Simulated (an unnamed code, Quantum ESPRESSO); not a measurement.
## Equation of state of rock salt PbTe

How stiff is rock salt PbTe under hydrostatic load? Each row relaxes cell and atoms at a set pressure. The symmetry of the cell is held, so distortions that would lower it, which this phase may prefer, aren't tested. The phase is followed to these pressures whether or not it stays the stable one.

Calculated with the unnamed code, PBEsol, PAW files of the set soft_1, cutoff 600 eV, Fermi–Dirac smearing 0.02 eV, k-mesh 8×8×8, no spin polarisation, no spin-orbit coupling.

Reference cell, relaxed at zero pressure with PBEsol (Fm-3m): a = 4.5563 Å, b = 4.5563 Å, c = 4.5563 Å, α = 60.00°, β = 60.00°, γ = 60.00°.

```
atom       x       y       z
  Pb  0.0000  0.0000  0.0000
  Te  0.5000  0.5000  0.5000
```

| V (Å³/atom) | V/V0 | P (GPa) | E − E0 (meV/atom) |
| --- | --- | --- | --- |
| 34.2427 | 1.0240 | −1.010 | 2.6 |
| 32.7486 | 0.9793 | 0.983 | 2.1 |
| 31.0288 | 0.9279 | 3.983 | 28.0 |
| 30.1014 | 0.9001 | 5.997 | 56.7 |
| 29.3074 | 0.8764 | 7.991 | 91.2 |

V0 = 33.4409 Å³ an atom, where the residual pressure P0 is −0.002 GPa. **Question.** Fit the Birch–Murnaghan law and give the pressure and the energy at V = 32.1101 Å³ an atom, a row left out above.

With the Eulerian strain f = ½[(V0/V)^(2/3) − 1] and F = (P − P0)/[3f(1 + 2f)^(5/2)], the third-order law is the line F = B0 + (3/2) B0 (B′ − 4) f.

| f | F (GPa) |
| --- | --- |
| 0.04597 | 46.52 |
| 0.03633 | 46.19 |
| 0.02559 | 45.82 |
| 0.00702 | 45.16 |
| −0.00784 | 44.61 |

A straight line through the 5 rows: the means are 0.02141 for f and 45.66 for F, Σ(Δx)² = 0.001906 and ΣΔxΔy = 0.06761, so the slope is 0.06761/0.001906 = 35.472 and the intercept 45.66 − (35.472)(0.02141) = 44.9.

Hence B0 = 44.9 GPa and B′ = 4 + (35.5)/(1.5 × 44.9) = 4.53. For the withheld volume f = 0.01372, F = 45.39 GPa and P = 2.00 GPa. The run itself gives 2.00 GPa, so the estimate misses by 0.00 GPa, a rounding's worth.

Integrating the same law gives E − E0 = (9/2) B0 V0 f²[1 + (B′ − 4) f] + P0(V0 − V), with 1 GPa Å³ = 6.2415 meV: 8.0 meV an atom. The run itself gives 8.0 meV, so the estimate misses by 0.0 meV, a rounding's worth.

The same fit over all rows at other levels or in other programs gives B0 = 45 GPa with PBEsol (Quantum ESPRESSO, GBRV).

Measured volume: 33.606 Å³ an atom (doi:10.1107/S0108270187091509, 298 K), so V0 is −0.5 % off. A stiffness follows the volume as d ln B/d ln V = −B′, which moves B0 by about −2 % when it is taken at the measured volume.

The calculation is for a static lattice, while measurements hold thermal and zero-point motion.

Measured cost of this study's runs, whether or not they are used above (PBEsol, TePb, 2 atoms, k-mesh 8×8×8), on shared hosts:

| program | run | cutoff | hardware | runs | wall time |
| --- | --- | --- | --- | --- | --- |
| unnamed code | cell relaxation | 600 eV | 4 threads of Arm Neoverse V1 | 1 | 5.2 s |
| unnamed code | cell relaxation and bands | 600 eV | 4 threads of Arm Neoverse V1 | 7 | 4.9 to 8.3 s each |

[Logs are printed without paths, hosts, clocks, repeated set-up lines and the standing remarks that a program may print on its own settings, such as how far it seeks lower states.]

[This study's Quantum ESPRESSO runs used version 7.5.]
